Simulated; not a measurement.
# LaAg (Pm-3m): a soft mode frozen in

Wanted: the energy along a soft mode of LaAg (Pm-3m) and the structure at the end.

Main program and level: unnamed code; DFT PBEsol, scalar-relativistic, plane waves, PAW; PAW set soft_1.

This is a report of a sequence of runs, with most program output left out.

## Step 1: The structure

It takes space group Pm-3m (No. 221, cubic). The conventional cell has a = 3.753 Å, b = 3.753 Å, c = 3.753 Å, α = 90.00°, β = 90.00°, γ = 90.00°. Nearest to La lie 8 Ag at 3.25 Å. Nearest to Ag lie 8 La at 3.25 Å. Farther neighbours are not listed.

## Step 2: Response at finite wavevector

The cell comes from relaxations at this level that are not shown. Stability and thermal properties need the whole zone. Linear response on a 4×4×4 q mesh gives force constants as far as a supercell of that size would.

The input, input.yaml:

```yaml
crystal:
  lattice:
    - [3.7526062995, 0.0, 0.0]
    - [0.0, 3.7526062995, 0.0]
    - [0.0, 0.0, 3.7526062995]
  atoms:
    - { symbol: La, position: [0.5, 0.5, 0.5] }
    - { symbol: Ag, position: [0.0, 0.0, 0.0] }
kpoints:
  mp_grid: { grid: [12, 12, 12] }
hamiltonian:
  xc: pbesol
  pseudopotentials: { kind: paw, paw: { folder: soft_1 }, xc_functional: pbe }
scf:
  occupations: { method: methfessel_paxton, width: 0.2 }
output:
  eigenvalues: true
phonons:
  method: dfpt
  qmesh: [4, 4, 4]
  temperatures: { t_max: 1000, t_step: 50 }
  qpath:
    path:
      - [[0.0, 0.0, 0.0], [0.0, 0.5, 0.0], [0.5, 0.5, 0.0], [0.0, 0.0, 0.0], [0.5, 0.5, 0.5], [0.0, 0.5, 0.0]]
      - [[0.5, 0.5, 0.5], [0.5, 0.5, 0.0]]
    npoints: 10
```

Run with:

```bash
dft run input.yaml --threads 4 --pin off --max-ram 10240MiB --backend cpu --events-out ev --progress --plain --runs-dir out
```

It took 7.4 min on 4 threads of Arm Neoverse V2, shared host; peak memory 3.2 GiB; 29 min of CPU time.

Numbers from this step:

```yaml
volume_per_atom: 26.42 Å³
gap_on_the_k_mesh: 0 eV
sum_rule_residual_before_enforcement: 2.26e-5 eV/Å²
lowest_frequency_on_the_path: -23.22 cm⁻¹
point_group: m-3m
highest_frequency_on_the_path_or_at_a_solved_wavevector: 107.1 cm⁻¹
highest_optical_mode_at_the_zone_centre_no_lo_to_term: 103.7 cm⁻¹
lowest_optical_zone_centre_mode: 103.7 cm⁻¹
lowest_mode_on_the_q_mesh_acoustic_modes_at_gamma_apart: -23.22 cm⁻¹
```

Frequencies (cm⁻¹) solved at each irreducible wavevector; negative means imaginary. Frequencies by wavevector, by row:

| q in reciprocal lattice units | star | mode 1 | mode 2 | mode 3 | mode 4 | mode 5 | mode 6 |
| --- | --- | --- | --- | --- | --- | --- | --- |
| 0 0 0 | 1 | 0 | 0 | 0 | 103.7 | 103.7 | 103.7 |
| 0 0 0.25 | 6 | 36.1 | 36.1 | 60.3 | 96.9 | 96.9 | 97.5 |
| 0 0 -0.5 | 3 | 64.7 | 64.7 | 70.8 | 79.5 | 79.5 | 99.5 |
| 0 0.25 0.25 | 12 | 26.5 | 45.3 | 72.5 | 86.6 | 89.1 | 103.2 |
| 0 0.25 -0.5 | 12 | 23.8 | 47.5 | 57.4 | 77.4 | 95.4 | 106.2 |
| 0 -0.5 -0.5 | 3 | -23.2 | -23.2 | 53.4 | 75.3 | 107.1 | 107.1 |
| 0.25 0.25 0.25 | 8 | 43.4 | 43.4 | 55.7 | 91.9 | 94.8 | 94.8 |
| 0.25 0.25 -0.5 | 12 | 29.7 | 46.5 | 68.8 | 74.3 | 91.3 | 102.1 |
| 0.25 -0.5 -0.5 | 6 | 34.6 | 34.6 | 64.3 | 72 | 101.2 | 101.2 |
| -0.5 -0.5 -0.5 | 1 | 64.8 | 64.8 | 64.8 | 95.7 | 95.7 | 95.7 |

Interpolated from a 4×4×4 q mesh. Phonon branches along the path, in cm⁻¹:

| point | branch 1 | branch 2 | branch 3 | branch 4 | branch 5 | branch 6 |
| --- | --- | --- | --- | --- | --- | --- |
| Γ | 0 | 0 | 0 | 104 | 104 | 104 |
| halfway | 36 | 36 | 60 | 97 | 97 | 98 |
| X | 65 | 65 | 71 | 80 | 80 | 100 |
| halfway | 24 | 48 | 57 | 77 | 95 | 106 |
| M | -23 | -23 | 53 | 75 | 107 | 107 |
| halfway | 26 | 45 | 73 | 87 | 89 | 103 |
| Γ | 0 | 0 | 0 | 104 | 104 | 104 |
| halfway | 43 | 43 | 56 | 92 | 95 | 95 |
| R | 65 | 65 | 65 | 96 | 96 | 96 |
| halfway | 30 | 46 | 69 | 74 | 91 | 102 |
| X | 65 | 65 | 71 | 80 | 80 | 100 |
| jump to R | 65 | 65 | 65 | 96 | 96 | 96 |
| halfway | 35 | 35 | 64 | 72 | 101 | 101 |
| M | -23 | -23 | 53 | 75 | 107 | 107 |

Symmetry leaves 10 wavevectors to solve. The lowest mode among them, the acoustic zeros apart, lies at q = (0, -0.5, -0.5) and is imaginary, 23.2i cm⁻¹, so the energy falls along it.

## Step 3: The mode frozen in, largest atomic shift 0 Å

The mode followed lies at q = (0, -0.5, -0.5) with frequency 23.2i cm⁻¹ and is 2-fold degenerate, the softest among the wavevectors solved. At small amplitude the distorted cell has space group no. 65 by a symmetry search on the positions. The undistorted cell that holds it gives the zero of energy on the same k mesh.

System of this step: LaAg. It takes space group Pm-3m (No. 221, cubic). Conventional cell: a = 3.753 Å, b = 3.753 Å, c = 3.753 Å, α = 90.00°, β = 90.00°, γ = 90.00°. La has 8 Ag at 3.25 Å nearest. Nearest to Ag lie 8 La at 3.25 Å. Farther neighbours are not listed.

input.yaml, the sections that differ from step 2:

```yaml
crystal:
  lattice:
    - [-3.7526062995, 0.0, 0.0]
    - [0.0, -3.7526062995, -3.7526062995]
    - [0.0, -3.7526062995, 3.7526062995]
  atoms:
    - { symbol: La, position: [0.5, 0.0, 0.5] }
    - { symbol: La, position: [0.5, 0.5, 0.0] }
    - { symbol: Ag, position: [0.0, 0.5, 0.5] }
    - { symbol: Ag, position: [0.0, 0.0, 0.0] }
kpoints:
  mp_grid: { grid: [12, 8, 8] }
output:
  forces: true
  stress: true
  eigenvalues: true
# hamiltonian, scf: as in step 2
# phonons: removed
```

It took 9.6 s on 4 threads; peak memory 0.74 GiB.

Numbers from this step:

- pressure: -0.003307 GPa
- energy from the undistorted cell: 0 meV/atom

The run ends at a pressure of 0.00 GPa.

## Step 4: The mode frozen in, largest atomic shift 0.32 Å

The atoms are moved along the unstable eigenvector, the largest shift by 0.32 Å, with the cell fixed.

input.yaml, the sections that differ from step 3:

```yaml
crystal:
  lattice:
    - [-3.7526062995, 0.0, 0.0]
    - [0.0, -3.7526062995, -3.7526062995]
    - [0.0, -3.7526062995, 3.7526062995]
  atoms:
    - { symbol: La, position: [0.5, -0.0244503257, 0.4755496743] }
    - { symbol: La, position: [0.5, 0.5244503257, 0.0244503257] }
    - { symbol: Ag, position: [0.0, 0.4573629666, 0.5426370334] }
    - { symbol: Ag, position: [0.0, 0.0426370334, -0.0426370334] }
# kpoints, hamiltonian, scf, output: as in step 3
```

The job ended after 11 s (4 threads; peak memory 0.78 GiB; 43 s of CPU time).

This step gave:

```
pressure                         : -0.9344 GPa
energy from the undistorted cell : -4.893 meV/atom
```

The energy, extrapolated to zero smearing, is -4.89 meV/atom against the undistorted cell.

The run ends at a pressure of -0.93 GPa, with forces up to 0.055 eV/Å.

## Step 5: Energy along the mode, all amplitudes (two of the runs are shown above)

An imaginary frequency means negative curvature, so the energy should fall and then rise again as anharmonic terms take over.

Numbers from this step:

| Quantity | Value |
| --- | --- |
| depth at the lowest point sampled | 4.893 meV/atom |
| largest atomic shift at that point | 0.32 Å |

Table of energy from the parent by largest atomic shift:

| largest atomic shift (Å) | energy from the parent (meV/atom) |
| --- | --- |
| 0.000 | 0 |
| 0.040 | -0.124 |
| 0.080 | -0.498 |
| 0.140 | -1.52 |
| 0.220 | -3.51 |
| 0.320 | -4.89 |
| 0.450 | 8.09 |

Displacement at unit largest shift by atom:

| atom | x (Å) | y (Å) | z (Å) | size |
| --- | --- | --- | --- | --- |
| La1 | 0.00 | 0.57 | 0.00 | 0.57 |
| La2 | 0.00 | -0.57 | 0.00 | 0.57 |
| Ag3 | 0.00 | 0.00 | 1.00 | 1.00 |
| Ag4 | 0.00 | 0.00 | -1.00 | 1.00 |

The lowest of the steps tried is at 0.32 Å, 4.89 meV/atom below the parent; the bottom of the well need not coincide with a step.

## Step 6: Relaxation from the frozen mode

Starting from the lowest point found, all atoms and the cell are let go, so that strain and other modes of the same symmetry can join in.

input.yaml, as its differences from that of step 4:

```diff
@@ -21 +21,6 @@
   eigenvalues: true
+relax:
+  adjacent_minimum: "off"
+  f_tol: 0.002
+  max_steps: 120
+  cell: { stress_tol: 0.03 }
```

Elapsed: 59 s, on 4 threads; peak memory 0.81 GiB; 3.9 min of CPU time.

The steps of the relaxation:

| step | energy less that of the first step (eV) | largest force component (eV/Å) | pressure (GPa) | volume (Å³) |
| --- | --- | --- | --- | --- |
| 1 | 0.0000 | 0.0546 | -0.93 | 105.69 |
| 2 | -0.0071 | 0.0805 | 0.44 | 103.08 |
| 3 | -0.0100 | 0.0072 | 0.02 | 103.37 |
| 4 | -0.0101 | 0.0081 | -0.01 | 103.33 |
| 5 | -0.0102 | 0.0051 | -0.01 | 103.36 |
| 6 | -0.0102 | 0.0001 | 0.00 | 103.38 |
| 7* | -0.0098 | 0.0001 | 0.00 | 103.38 |

Relaxation steps marked * repeat the geometry before them on a plane-wave basis chosen anew for their cell, so energy and pressure can jump there.

The run keeps the 8 symmetry operations that it works with, so distortions that break them were not tested.

| conventional cell, symmetrised | before | after | change |
| --- | --- | --- | --- |
| a (Å) | 7.505 | 7.378 | -1.7 % |
| b (Å) | 7.505 | 7.474 | -0.4 % |
| c (Å) | 3.753 | 3.749 | -0.1 % |
| volume (Å³/atom) | 26.42 | 25.84 | -2.2 % |

The atoms that moved most (Å, as changes of fractional coordinates times the final cell):

| atom | dx | dy | dz | length |
| --- | --- | --- | --- | --- |
| La1 | 0.000 | 0.032 | 0.000 | 0.032 |
| La2 | 0.000 | -0.032 | 0.000 | 0.032 |
| Ag4 | 0.000 | 0.000 | 0.006 | 0.006 |
| Ag3 | 0.000 | 0.000 | -0.006 | 0.006 |

Final coordinates:

```cif
data_structure
_symmetry_space_group_name_H-M 'P 1'
_symmetry_Int_Tables_number 1
_cell_length_a 3.7494
_cell_length_b 5.2511
_cell_length_c 5.2511
_cell_angle_alpha 90.744
_cell_angle_beta 90.000
_cell_angle_gamma 90.000
_cell_volume 103.38
loop_
_atom_site_label
_atom_site_type_symbol
_atom_site_fract_x
_atom_site_fract_y
_atom_site_fract_z
_atom_site_occupancy
La1 La 0.50000 0.97122 0.47122 1
La2 La 0.50000 0.52878 0.02878 1
Ag3 Ag 0.00000 0.45810 0.54190 1
Ag4 Ag 0.00000 0.04190 0.95810 1
```

This step gave:

```
pressure        : -0.001261 GPa
volume per atom : 25.84 Å³
```

The distorted start has space group Cmmm; the relaxation ends in Cmmm.

## Step 7: The new phase in its own primitive cell

The relaxed structure is symmetrised, reduced to its primitive cell and relaxed tightly, as its phonons need.

input.yaml, the sections that differ from step 6:

```yaml
crystal:
  lattice:
    - [3.6889148829, -3.7371284585, 0.0]
    - [3.6889148829, 3.7371284585, 0.0]
    - [0.0, 0.0, 3.7493675354]
  atoms:
    - { symbol: La, position: [0.2212158692, 0.2212158692, 0.5] }
    - { symbol: La, position: [0.7787841308, 0.7787841308, 0.5] }
    - { symbol: Ag, position: [0.2919011359, 0.7080988641, 0.0] }
    - { symbol: Ag, position: [0.7080988641, 0.2919011359, 0.0] }
kpoints:
  mp_grid: { grid: [8, 8, 12] }
relax:
  adjacent_minimum: "off"
  f_tol: 0.001
  max_steps: 60
  cell: { stress_tol: 0.01 }
# hamiltonian, scf, output: as in step 6
```

Elapsed: 19 s, on 4 threads; peak memory 0.72 GiB.

Little changed from the start: no atom moved by 0.005 Å and no cell edge by 0.1 %.

Numbers from this step:

```yaml
pressure: -0.001260 GPa
```

The largest force component left is 0.074 meV/Å and the pressure is -0.001 GPa, within the tolerances set. The cell now holds 25.84 Å³/atom.

## Step 8: Modes of the new phase, k-mesh 8×8×12

A relaxed structure may still be a saddle point, so its zone-centre modes are computed. No field response is asked, since the mesh shows no gap.

input.yaml, as its differences from that of step 7:

```diff
@@ -18,9 +18,4 @@
 output:
-  forces: true
-  stress: true
   eigenvalues: true
-relax:
-  adjacent_minimum: "off"
-  f_tol: 0.001
-  max_steps: 60
-  cell: { stress_tol: 0.01 }
+phonons:
+  method: dfpt
```

The job ended after 2.8 min (4 threads; peak memory 3.3 GiB).

Numbers from this step:

```
sum-rule residual before enforcement                    : 1.58e-4 eV/Å²
point group                                             : mmm
highest optical mode at the zone centre (no LO-TO term) : 107.2 cm⁻¹
lowest optical zone-centre mode                         : 32.21 cm⁻¹
```

Patterns of degenerate modes are one choice out of their space. The modes at Γ (shares of kinetic energy by element, %):

| mode | frequency (cm⁻¹) | symmetry | La % | Ag % |
| --- | --- | --- | --- | --- |
| 1 | 0.0 | acoustic | 56 | 44 |
| 2 | 0.0 | acoustic | 56 | 44 |
| 3 | 0.0 | acoustic | 56 | 44 |
| 4 | 32.2 | B1g | 31 | 69 |
| 5 | 56.0 | B2g | 100 | 0 |
| 6 | 60.1 | Ag | 42 | 58 |
| 7 | 79.8 | B3g | 0 | 100 |
| 8 | 101.1 | B2u | 44 | 56 |
| 9 | 105.1 | B1g | 69 | 31 |
| 10 | 105.3 | B1u | 44 | 56 |
| 11 | 106.5 | Ag | 58 | 42 |
| 12 | 107.2 | B3u | 44 | 56 |

Displacements in mode 4 (32.2 cm⁻¹), the largest set to 1:
```
La1  0.00  0.59  0.00
La2  0.00 -0.59  0.00
Ag3  1.00  0.00  0.00
Ag4 -1.00  0.00  0.00
```

Displacements in mode 5 (56.0 cm⁻¹), the largest set to 1:
```
La1  0.00  0.00  1.00
La2  0.00  0.00 -1.00
Ag3  0.00  0.00  0.00
Ag4  0.00  0.00  0.00
```

Before it was imposed, the acoustic sum rule was missed by 1.6e-4 eV/Å². Small misses are needed for a sound result but don't prove that mesh and cutoff are converged. The lowest optical mode is real, 32.2 cm⁻¹.

## Step 9: What came out

```yaml
unstable_mode_of_the_parent: q = (0, -0.5, -0.5), 23i cm⁻¹
depth_at_the_lowest_point_sampled: 4.89 meV/atom
largest_atomic_shift_at_that_point: 0.32 Å
space_group_reached_within_0p01_a: Cmmm
energy_gained_over_the_parent_first_relaxation_on_the_mesh_of_the_frozen_mode: 7.48 meV/atom
volume_per_atom_phase_reached: 25.8 Å³
lowest_optical_zone_centre_mode_phase_reached: 32.2 cm⁻¹
highest_optical_mode_at_the_zone_centre_no_lo_to_term_phase_reached: 107 cm⁻¹
```

What this shows: Along this mode the structure falls into Cmmm, 7.48 meV/atom below the parent. At the parent's cell the well is 4.893 meV/atom deep on the steps tried, with its lowest point at a shift of 0.32 Å. Relaxing atoms and cell changes the gain by +2.59 meV/atom against the lowest step (energies at zero smearing). The new phase has no imaginary mode at the zone centre of its cell; other wavevectors were not checked. Of the 3 patterns followed to their end from this parent, this one ends 7.76 meV/atom above the lowest, Pmma. Each path keeps the symmetry of its pattern, so a lower phase may lie along a pattern not tried. With no gap, or one that is small against the smearing, the frequencies hang on the k mesh and the smearing, most of all near Kohn anomalies. Spin-orbit coupling is left out, which can matter for the heavy elements here. The PAW files were made for PBE and serve the other functionals too. A phonon run warned that its eigensolver left some bands unconverged in a pass.

[Logs are printed without paths, hosts, clocks, repeated set-up lines and the standing remarks that a program may print on its own settings, such as how far it seeks lower states.]

[Hosts, paths, dates, database ids (printed as entryN), source tags and the programs' standing remarks are cut or masked in the printed files.]
